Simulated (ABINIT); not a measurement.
Two runs on YVO4 (I4_1/amd).

```
Y V O
1.0
    -3.55915    3.55915    3.14465
     3.55915   -3.55915    3.14465
     3.55915    3.55915   -3.14465
Y V O
2 2 8
Direct
  0.75000 0.25000 0.50000
  0.00000 0.00000 0.00000
  0.50000 0.50000 0.00000
  0.25000 0.75000 0.50000
  0.51000 0.32580 0.18420
  0.07580 0.39160 0.31580
  0.14160 0.32580 0.81580
  0.07580 0.76000 0.68420
  0.24000 0.92420 0.31580
  0.67420 0.49000 0.81580
  0.60840 0.92420 0.68420
  0.67420 0.85840 0.18420
```

The cell and positions come from the Crystallography Open Database and are kept as given unless a step says otherwise.

The first (ABINIT, G0W0 on LDA, norm-conserving files, 2×2×2 mesh, 134 bands, screening to 89.8 eV, Godby-Needs plasmon pole) moved the gap on the mesh from 2.87 eV to 5.24 eV.

What gap does the second give (ABINIT, evGW on LDA, norm-conserving files, 2×2×2 mesh, 134 bands, screening to 89.8 eV, Godby-Needs plasmon pole, carried to self-consistency)?

6.24 eV, that is +1.01 eV from the first. Updating W too weakens the screening and widens the gap further.

The 2×2×2 mesh is coarse for this cell, which bears on the long-range parts of exchange and screening.

In the updated screening the q = 0 part is built from Kohn-Sham bands under a rigid shift, the other q from the quasiparticle levels.

Wall times in the study that this comes from, which may hold more runs than are used here (ABINIT, LDA, YVO4, 12 atoms, cutoff 38 Ha), all on 4 MPI ranks of Arm Neoverse V1, shared host:

| run | k-mesh | bands | screening cutoff | frequencies | runs | wall time |
| --- | --- | --- | --- | --- | --- | --- |
| SCF | 4×4×4 | – | – | – | 1 | 2.8 min |
| states at fixed density | 2×2×2 | 146 | – | – | 1 | 76 s |
| screening | 2×2×2 | 134 | 3.3 Ha | plasmon pole | 1 | 94 s |
| G0W0 self-energy | 2×2×2 | 134 | 3.3 Ha | plasmon pole | 1 | 8.3 s |
| screening, one cycle | 2×2×2 | 134 | 3.3 Ha | plasmon pole | 6 | 19 to 79 s each |
| evGW self-energy, one cycle | 2×2×2 | 134 | 3.3 Ha | plasmon pole | 3 | 2.3 to 2.4 min each |

Each time is that of one step. Some steps read the files of earlier runs, which need not all be listed here.

[Paths, hosts, dates, memory and timing lines, banners, echoed tables and standing remarks are left out of the program output.]

[Logs are printed without paths, hosts, clocks, repeated set-up lines and the standing remarks that a program may print on its own settings, such as how far it seeks lower states.]

[Runs of the session that timed out or met a known fault of the program may be left out.]

[Hosts, paths, dates, database ids (printed as entryN), source tags and the programs' standing remarks are cut or masked in the printed files.]

[G0W0 gaps are taken among the corrected bands and points alone; a level outside them can change the order at an edge.]

[Where the unnamed code stands beside ABINIT at settings called matched, ABINIT's density can come from a denser mesh and the files from another edition; pairs whose starting gaps differed by over 0.03 eV were left out, so agreement reads better than it is.]
